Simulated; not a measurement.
## AlH3 (R-3c): a band-gap study from r2SCAN to G0W0 at the band limit

The study climbs from cheap functionals to G0W0 on AlH3 (R-3c) and then asks what each convergence step is worth.

Main program and level: unnamed code; density functionals, hybrids, G0W0, plane waves, PAW.

Report form: the programs' logs are mostly left out.

In doubt: masses and optical values from hybrid runs of this build are listed as unsure (step 10), which bears on the screening that GW takes from such a start.

**1. The starting structure**

Symmetry: R-3c, No. 167, trigonal system. Conventional cell: a = 4.449 Å, b = 4.449 Å, c = 11.804 Å, α = 90.00°, β = 90.00°, γ = 120.00°. Nearest to Al lie 6 H at 1.72 Å. Nearest to H lie 2 Al at 1.72 Å. Farther neighbours are not listed.

The cell and positions come from the Crystallography Open Database and are kept as given unless a step says otherwise. The default PAW set here is soft_2. Its files were made with PBE.

**2. r2SCAN bands**

The cheap functional maps the bands first; the places of the edges decide which points the dearer methods must see.

This step: DFT, r2SCAN, plane waves, PAW.

Input file input.yaml:

```yaml
crystal:
  lattice:
    - [2.22465, 1.2844022764, 3.9345666667]
    - [-2.22465, 1.2844022764, 3.9345666667]
    - [0.0, -2.5688045527, 3.9345666667]
  atoms:
    - { symbol: Al, position: [0.0, 0.0, 0.0] }
    - { symbol: Al, position: [0.5, 0.5, 0.5] }
    - { symbol: H, position: [0.878, 0.622, 0.25] }
    - { symbol: H, position: [0.25, 0.878, 0.622] }
    - { symbol: H, position: [0.622, 0.25, 0.878] }
    - { symbol: H, position: [0.122, 0.378, 0.75] }
    - { symbol: H, position: [0.75, 0.122, 0.378] }
    - { symbol: H, position: [0.378, 0.75, 0.122] }
kpoints:
  mp_grid: { grid: [6, 6, 6] }
  band_path:
    path:
      - [[0.0, 0.0, 0.0], [0.5, 0.5, 0.5], [0.76229103, 0.23770897, 0.5]]
      - [[0.5, -0.23770897, 0.23770897], [0.5, 0.0, 0.0], [0.0, 0.0, 0.0], [0.36885449, -0.36885449, 0.0]]
      - [[0.63114551, 0.0, 0.36885449], [0.5, 0.0, 0.5], [0.0, 0.0, 0.0]]
    npoints: 10
hamiltonian:
  xc: r2scan
scf:
  occupations: { method: fermi_dirac, width: 0.02 }
  n_extra_bands: 6
output:
  eigenvalues: true
  forces: true
  stress: true
  write_density: true
  write_potential: true
  elf: true
  volumetric_format: npy
```

Started as:

```console
$ dft run input.yaml --threads 3 --pin off --max-ram 64512MiB --backend cuda --events-out ev --progress --plain --runs-dir out --devices 1 --max-vram 24GiB  # rebuilt from the run's record
```

Run time: 8.7 s. Hardware: 1 × NVIDIA H100 80GB HBM3 (shared by 3 runs) with 3 threads of AMD EPYC 7R13 (Zen 3), shared host; peak memory 1 GiB; 8.8 s of CPU time.

This step gave:

```yaml
pressure: -0.9337 GPa
filled_bands: 6
gap: 2.944 eV
valence_top_at: k = (0.566, 0.000, 0.434)
conduction_bottom_at: Γ
least_direct_gap: 3.047 eV
```

The gap is indirect, with the least direct gap 0.10 eV higher.

Electronic bands along the path, in eV, zero at the top of the highest nominally filled band; v1 is the highest filled band, c1 the lowest empty one:

| point | v4 | v3 | v2 | v1 | c1 | c2 | c3 | c4 |
| --- | --- | --- | --- | --- | --- | --- | --- | --- |
| Γ | -1.81 | -1.81 | -0.10 | -0.10 | 2.94 | 6.58 | 6.62 | 6.62 |
| halfway | -1.71 | -1.71 | -0.53 | -0.53 | 4.50 | 6.81 | 7.02 | 7.02 |
| T | -1.27 | -1.27 | -1.27 | -1.27 | 5.56 | 5.56 | 9.12 | 9.12 |
| halfway | -2.85 | -2.85 | -0.62 | -0.62 | 6.35 | 6.35 | 8.06 | 8.06 |
| H2 | -3.98 | -3.98 | -0.70 | -0.70 | 6.58 | 6.58 | 9.11 | 9.11 |
| jump to H0 | -3.98 | -3.98 | -0.70 | -0.70 | 6.58 | 6.58 | 9.11 | 9.11 |
| halfway | -2.85 | -2.85 | -1.05 | -1.05 | 6.02 | 6.02 | 7.97 | 7.97 |
| L | -1.74 | -1.74 | -1.37 | -1.37 | 4.62 | 4.62 | 8.32 | 8.32 |
| halfway | -2.19 | -1.89 | -0.75 | -0.51 | 3.95 | 5.73 | 6.60 | 7.11 |
| Γ | -1.81 | -1.81 | -0.10 | -0.10 | 2.94 | 6.58 | 6.62 | 6.62 |
| halfway | -2.88 | -1.63 | -1.22 | -0.67 | 4.42 | 5.97 | 6.88 | 7.41 |
| S0 | -4.21 | -2.81 | -2.07 | -0.14 | 6.83 | 7.08 | 7.38 | 9.43 |
| jump to S2 | -4.21 | -2.81 | -2.07 | -0.14 | 6.83 | 7.08 | 7.38 | 9.43 |
| halfway | -4.35 | -3.10 | -2.59 | 0.00 | 6.23 | 7.87 | 8.07 | 9.27 |
| F | -3.61 | -3.20 | -3.09 | -0.03 | 6.13 | 8.13 | 8.55 | 8.65 |
| halfway | -2.65 | -2.57 | -1.90 | -0.02 | 5.02 | 6.39 | 7.36 | 7.37 |
| Γ | -1.81 | -1.81 | -0.10 | -0.10 | 2.94 | 6.58 | 6.62 | 6.62 |

ELF in the ac plane of the conventional cell at fractional y = 0.000, with atoms of Al and H within 0.2 Å of it. It is the smooth field of the valence electrons, not physical close to the nuclei.

Ten even steps from '_' (0.01) to '@' (1.00), each cell a mean:
```
__..**%%%%%%++..__......____
..==@@@@@@@@@@==____..::::..
..--%%@@@@@@%%==____........
____--++****--::::::..______
________....==##%%%%##--____
__________::%%@@@@@@@@%%::__
__________::##@@@@@@@@##..__
______..::::--++##**==..____
__..++%%%%%%++::....________
..==@@@@@@@@@@==____..::::..
__--@@@@@@@@%%--____..::..__
____==******--__..::::::____
____......____--##%%%%##--__
....::::..__..##@@@@@@@@##::
........____..**@@@@@@@@**..
________..::::--==****==::__
____..++%%%%%%**::..________
____++@@@@@@@@@@++..________
____==%%@@@@@@%%==__________
______--++##**==::::::..____
________......==##%%%%##--__
....::....__::##@@@@@@@@##::
__..::::..__..**@@@@@@@@##..
____..::::..__..==****++::__
```
Columns run along a (4.4 Å), rows up along c (11.8 Å), edges of the conventional cell, whose origin can differ from the input's. Atoms in or near the plane, at fractional coordinates: Al at (0.00, 0.50), Al at (0.00, 0.00), H at (0.63, 0.75), H at (0.67, 0.08), H at (0.71, 0.42), H at (0.37, 0.25), H at (0.33, 0.92), H at (0.29, 0.58).

Electrostatic potential energy in the ac plane of the conventional cell at fractional y = 0.000, with atoms of Al and H within 0.2 Å of it. With pseudopotentials it is smooth inside the atoms' cores, unlike the true potential.

Ten even steps from '_' (-19 eV) to '@' (7 eV), each cell a mean:
```
==::::**##%%@@@@@@@@##==..--
--==**==__--%%@@@@@@%%##++--
%%%%%%**--++%%%%@@@@@@@@%%%%
@@@@@@@@%%%%%%%%%%@@@@@@@@@@
@@@@@@@@@@%%%%%%##%%@@@@@@@@
@@@@@@@@@@@@%%##____**@@@@@@
@@@@@@@@@@@@%%##----##@@@@@@
@@@@@@@@@@%%%%%%%%%%@@@@@@@@
@@@@@@@@%%%%%%%%%%@@@@@@@@@@
**##%%==__::%%@@@@@@@@%%####
::::==++::++%%@@@@@@%%**--::
**--..++%%@@@@@@@@@@##--..++
==::::**%%@@@@@@@@%%##==..--
--==**%%@@@@@@@@**__..**++--
%%%%%%@@@@@@%%%%##--==%%%%%%
@@@@@@@@@@%%%%%%%%%%@@@@@@@@
@@@@@@@@%%##%%%%%%@@@@@@@@@@
@@@@@@%%--__--%%%%@@@@@@@@@@
@@@@@@@@++::++%%%%@@@@@@@@@@
@@@@@@@@@@%%%%%%%%@@@@@@@@@@
@@@@@@@@@@%%%%%%%%%%%%@@@@@@
**##%%@@@@@@@@%%**__..######
::::==##%%@@@@@@##----++--::
**--..**%%@@@@@@@@%%##--..++
```
Columns run along a (4.4 Å; values clipped at the 3rd and 97th percentile), rows up along c (11.8 Å), edges of the conventional cell, whose origin can differ from the input's. Atoms in or near the plane, at fractional coordinates: Al at (0.00, 0.50), Al at (0.00, 0.00), H at (0.63, 0.75), H at (0.67, 0.08), H at (0.71, 0.42), H at (0.37, 0.25), H at (0.33, 0.92), H at (0.29, 0.58).

**3. LDA**

A second semilocal functional shows how much of the gap hangs on that choice alone.

This step: DFT, LDA, plane waves, PAW.

Input file input.yaml:

```yaml
crystal:
  lattice:
    - [2.22465, 1.2844022764, 3.9345666667]
    - [-2.22465, 1.2844022764, 3.9345666667]
    - [0.0, -2.5688045527, 3.9345666667]
  atoms:
    - { symbol: Al, position: [0.0, 0.0, 0.0] }
    - { symbol: Al, position: [0.5, 0.5, 0.5] }
    - { symbol: H, position: [0.878, 0.622, 0.25] }
    - { symbol: H, position: [0.25, 0.878, 0.622] }
    - { symbol: H, position: [0.622, 0.25, 0.878] }
    - { symbol: H, position: [0.122, 0.378, 0.75] }
    - { symbol: H, position: [0.75, 0.122, 0.378] }
    - { symbol: H, position: [0.378, 0.75, 0.122] }
kpoints:
  mp_grid: { grid: [6, 6, 6] }
  band_path:
    path:
      - [0.0, 0.0, 0.0]
      - [0.5, 0.5, 0.5]
      - [0.76229103, 0.23770897, 0.5]
      - [0.5, -0.23770897, 0.23770897]
      - [0.5, 0.0, 0.0]
      - [0.36885449, -0.36885449, 0.0]
      - [0.63114551, 0.0, 0.36885449]
      - [0.5, 0.0, 0.5]
      - [0.565572755, 0.0, 0.434427245]
    npoints: 1
hamiltonian:
  xc: lda
scf:
  occupations: { method: fixed }
  n_extra_bands: 6
output:
  eigenvalues: true
  forces: true
  stress: true
```

Elapsed: 5 s, on 1 × NVIDIA H100 80GB HBM3 (shared by 3 runs) with 3 threads; peak memory 0.87 GiB; 4.8 s of CPU time.

This step gave:

```
pressure             : -1.347 GPa
gap                  : 1.954 eV
valence top at       : k = (0.566, 0.000, 0.434)
conduction bottom at : Γ
least direct gap     : 2.014 eV
```

The gap stands −0.99 eV against r2SCAN.

**4. HSE06**

HSE06 mixes in a quarter of exact exchange at short range. Exchange couples all pairs of k points, which makes a full band path dear, so levels are read on the mesh and at chosen points.

This step: DFT, HSE06, plane waves, PAW.

Edit input.yaml of step 3 so:

```diff
@@ -15,3 +15,3 @@
 kpoints:
-  mp_grid: { grid: [6, 6, 6] }
+  mp_grid: { grid: [4, 4, 4] }
   band_path:
@@ -29,3 +29,3 @@
 hamiltonian:
-  xc: lda
+  xc: hse06
 scf:
@@ -35,3 +35 @@
   eigenvalues: true
-  forces: true
-  stress: true
```

Elapsed: 11 s, on 1 × NVIDIA H100 80GB HBM3 (shared by 3 runs) with 3 threads; peak memory 1.1 GiB; 15 s of CPU time.

This step gave:

| Item | Value |
| --- | --- |
| gap | 3.391 eV |
| valence top at | k = (0.566, 0.000, 0.434) |
| conduction bottom at | Γ |
| least direct gap | 3.506 eV |

The gap stands +0.45 eV against r2SCAN.

**5. PBE0**

PBE0 keeps its quarter of exact exchange at all distances, which suits crystals with ε∞ near 4 best.

This step: DFT, PBE0, plane waves, PAW.

Edit input.yaml of step 4 so:

```diff
@@ -29,3 +29,3 @@
 hamiltonian:
-  xc: hse06
+  xc: pbe0
 scf:
```

It took 11 s on 1 × NVIDIA H100 80GB HBM3 (shared by 3 runs) with 3 threads; peak memory 1.1 GiB.

This step gave:

```yaml
gap: 4.122 eV
valence_top_at: k = (0.566, 0.000, 0.434)
conduction_bottom_at: Γ
least_direct_gap: 4.234 eV
```

The gap stands +1.18 eV against r2SCAN.

**6. Dielectric tensor**

The response to a uniform field gives ε∞, a yardstick for the screening that GW builds on its mesh.

This step: dielectric response by perturbation theory, r2SCAN, plane waves, PAW.

Input file input.yaml:

```yaml
crystal:
  lattice:
    - [2.22465, 1.2844022764, 3.9345666667]
    - [-2.22465, 1.2844022764, 3.9345666667]
    - [0.0, -2.5688045527, 3.9345666667]
  atoms:
    - { symbol: Al, position: [0.0, 0.0, 0.0] }
    - { symbol: Al, position: [0.5, 0.5, 0.5] }
    - { symbol: H, position: [0.878, 0.622, 0.25] }
    - { symbol: H, position: [0.25, 0.878, 0.622] }
    - { symbol: H, position: [0.622, 0.25, 0.878] }
    - { symbol: H, position: [0.122, 0.378, 0.75] }
    - { symbol: H, position: [0.75, 0.122, 0.378] }
    - { symbol: H, position: [0.378, 0.75, 0.122] }
kpoints:
  mp_grid: { grid: [6, 6, 6] }
hamiltonian:
  xc: r2scan
scf:
  occupations: { method: fixed }
dielectric: {}
```

The job ended after 22 s (1 × NVIDIA H100 80GB HBM3 (shared by 3 runs) with 3 threads; peak memory 2 GiB; 45 s of CPU time).

This step gave:

- stated error of ε∞: 0.01

One over ε∞ averages 0.24, near the quarter of exact exchange in PBE0.

High-frequency dielectric tensor:

```
4.05 0.00 0.00
0.00 4.05 0.00
0.00 0.00 4.20
```

**7. G0W0, 4×4×4 mesh, 99 empty bands, screening to 75 eV**

Now the one-shot GW correction: screening in the RPA, then the self-energy of the levels asked for.

This step: G0W0 on r2SCAN, plane waves, PAW.

Edit input.yaml of step 6 so:

```diff
@@ -15,3 +15,3 @@
 kpoints:
-  mp_grid: { grid: [6, 6, 6] }
+  mp_grid: { grid: [4, 4, 4] }
 hamiltonian:
@@ -20,2 +20,7 @@
   occupations: { method: fixed }
-dielectric: {}
+gw:
+  n_empty_bands: 99
+  ecut_chi: 75
+  qp_bands: [v2, c2]
+  qp_kpoints: band_edges
+  screening: { model: contour_deformation }
```

It took 6.1 s on 1 × NVIDIA H100 80GB HBM3 (shared by 3 runs) with 3 threads; peak memory 1.2 GiB; 7.9 s of CPU time.

This step gave:

```yaml
bands_summed: 105
rpa_eps_infinity_on_this_mesh_eigenvalues: 3.651, 3.651, 3.803
plane_waves_in_the_screening_matrix: 101
g0w0_gap_on_the_mesh: 4.637 eV
k_of_the_valence_top: 0, 0.25, 0.25
k_of_the_conduction_bottom: 0, 0, 0
starting_gap_on_the_mesh: 2.965 eV
least_direct_g0w0_gap_on_the_computed_points: 4.728 eV
```

The gap on the mesh goes from 2.97 eV to 4.64 eV, a correction of +1.67 eV. Between the two edge states, bare exchange in place of the xc potential would open the gap by 7.32 eV, and correlation takes back 5.65 eV. The start differs from the 2.94 eV found before because this mesh misses an edge.

**8. G0W0, 4×4×4 mesh, 281 empty bands, screening to 150 eV**

Bands and screening cutoff are moved together, since each hides the error of the other.

Edit input.yaml of step 7 so:

```diff
@@ -21,4 +21,4 @@
 gw:
-  n_empty_bands: 99
-  ecut_chi: 75
+  n_empty_bands: 281
+  ecut_chi: 150
   qp_bands: [v2, c2]
```

The job ended after 8.4 s (1 × NVIDIA H100 80GB HBM3 (shared by 3 runs) with 3 threads; peak memory 1.4 GiB).

Numbers from this step:

```
bands summed                                 : 287
RPA ε∞ on this mesh (eigenvalues)            : 3.648, 3.648, 3.800
plane waves in the screening matrix          : 295
G0W0 gap on the mesh                         : 4.791 eV
k of the valence top                         : 0, -0.5, -0.5
k of the conduction bottom                   : 0, 0, 0
starting gap on the mesh                     : 2.965 eV
least direct G0W0 gap on the computed points : 4.896 eV
```

Against the run with 4×4×4 mesh, 99 empty bands, screening to 75 eV, the gap moves by +0.15 eV.

**9. G0W0, 4×4×4 mesh, 605 empty bands, screening to 250 eV**

Edit input.yaml of step 8 so:

```diff
@@ -21,4 +21,4 @@
 gw:
-  n_empty_bands: 281
-  ecut_chi: 150
+  n_empty_bands: 605
+  ecut_chi: 250.0
   qp_bands: [v2, c2]
```

It took 17 s on 1 × NVIDIA H100 80GB HBM3 (shared by 3 runs) with 3 threads; peak memory 2.2 GiB.

This step gave:

| Property | Result |
| --- | --- |
| bands summed | 611 |
| RPA ε∞ on this mesh (eigenvalues) | 3.648, 3.648, 3.800 |
| plane waves in the screening matrix | 587 |
| q-points in the mesh | 64 |
| G0W0 gap on the mesh | 4.848 eV |
| k of the valence top | 0, -0.5, -0.5 |
| k of the conduction bottom | 0, 0, 0 |
| starting gap on the mesh | 2.965 eV |
| Z at the valence top | 0.7908 |
| Z at the conduction bottom | 0.8176 |
| least direct G0W0 gap on the computed points | 4.958 eV |

Against the run with 4×4×4 mesh, 281 empty bands, screening to 150 eV, the gap moves by +0.06 eV.

Limits: finite bands, cutoff and mesh. v1 is the top filled band, c1 the lowest empty one. Levels before and after the correction, in eV, zero at the valence-band top of each column:

|  | conduction bottom | valence top |
| --- | --- | --- |
| Kohn-Sham | 2.97 | 0.00 |
| G0W0 | 4.85 | 0.00 |

|  | level | occupation | energy (eV) |
| --- | --- | --- | --- |
| Kohn-Sham | Γ v2-v1 | 2 | -0.082 |
| Kohn-Sham | Γ c1 | 0 | 2.965 |
| Kohn-Sham | Γ c2 | 0 | 6.596 |
| Kohn-Sham | (0 -0.5 -0.5) v2 | 2 | -3.066 |
| Kohn-Sham | (0 -0.5 -0.5) v1 | 2 | -0.008 |
| Kohn-Sham | (0 -0.5 -0.5) c1 | 0 | 6.151 |
| Kohn-Sham | (0 -0.5 -0.5) c2 | 0 | 8.149 |
| G0W0 | Γ v2-v1 | 2 | -0.111 |
| G0W0 | Γ c1 | 0 | 4.848 |
| G0W0 | Γ c2 | 0 | 8.251 |
| G0W0 | (0 -0.5 -0.5) v2 | 2 | -3.133 |
| G0W0 | (0 -0.5 -0.5) v1 | 2 | 0.000 |
| G0W0 | (0 -0.5 -0.5) c1 | 0 | 7.772 |
| G0W0 | (0 -0.5 -0.5) c2 | 0 | 9.972 |

The parts of the quasiparticle energy at the two band edges (eV; QP = start + Σx + Σc − Vxc):

| run | edge | start | Σx | Σc | Vxc | Z | QP |
| --- | --- | --- | --- | --- | --- | --- | --- |
| 105 bands | valence top | 0.76 | -15.63 | 2.30 | -12.41 | 0.79 | -0.16 |
| 105 bands | conduction bottom | 3.73 | -7.82 | -3.34 | -11.92 | 0.82 | 4.48 |
| 287 bands | valence top | 0.75 | -15.28 | 1.95 | -12.14 | 0.79 | -0.44 |
| 287 bands | conduction bottom | 3.73 | -7.82 | -3.47 | -11.92 | 0.82 | 4.35 |
| 611 bands | valence top | 0.75 | -15.28 | 1.85 | -12.14 | 0.79 | -0.54 |
| 611 bands | conduction bottom | 3.73 | -7.82 | -3.52 | -11.92 | 0.82 | 4.31 |

**10. G0W0@HSE06, 4×4×4 mesh, 605 empty bands, screening to 250 eV**

One-shot GW remembers its start. Another functional's orbitals and levels show by how much.

This step: G0W0 on HSE06, plane waves, PAW.

Edit input.yaml of step 9 so:

```diff
@@ -17,3 +17,3 @@
 hamiltonian:
-  xc: r2scan
+  xc: hse06
 scf:
```

It took 50 s on 1 × NVIDIA H100 80GB HBM3 (shared by 3 runs) with 3 threads; peak memory 2.1 GiB.

This step gave:

| Property | Result |
| --- | --- |
| bands summed | 611 |
| RPA ε∞ on this mesh (eigenvalues) | 3.444, 3.444, 3.574 |
| plane waves in the screening matrix | 587 |
| G0W0 gap on the mesh | 5.062 eV |
| k of the valence top | 0, -0.5, -0.5 |
| k of the conduction bottom | 0, 0, 0 |
| starting gap on the mesh | 3.414 eV |
| least direct G0W0 gap on the computed points | 5.183 eV |

Against the run with 4×4×4 mesh, 605 empty bands, screening to 250 eV on r2SCAN, the gap moves by +0.21 eV, while the start moved by +0.45 eV.

[end of part 1 of 2]

[Paths, hosts, dates, memory and timing lines, banners, echoed tables and standing remarks are left out of the program output.]

[Logs are printed without paths, hosts, clocks, repeated set-up lines and the standing remarks that a program may print on its own settings, such as how far it seeks lower states.]

[Runs of the session that timed out or met a known fault of the program may be left out.]

[Cells called generated may have been cut or substituted from an entry of the Crystallography Open Database or the Materials Project.]

[Hosts, paths, dates, database ids (printed as entryN), source tags and the programs' standing remarks are cut or masked in the printed files.]
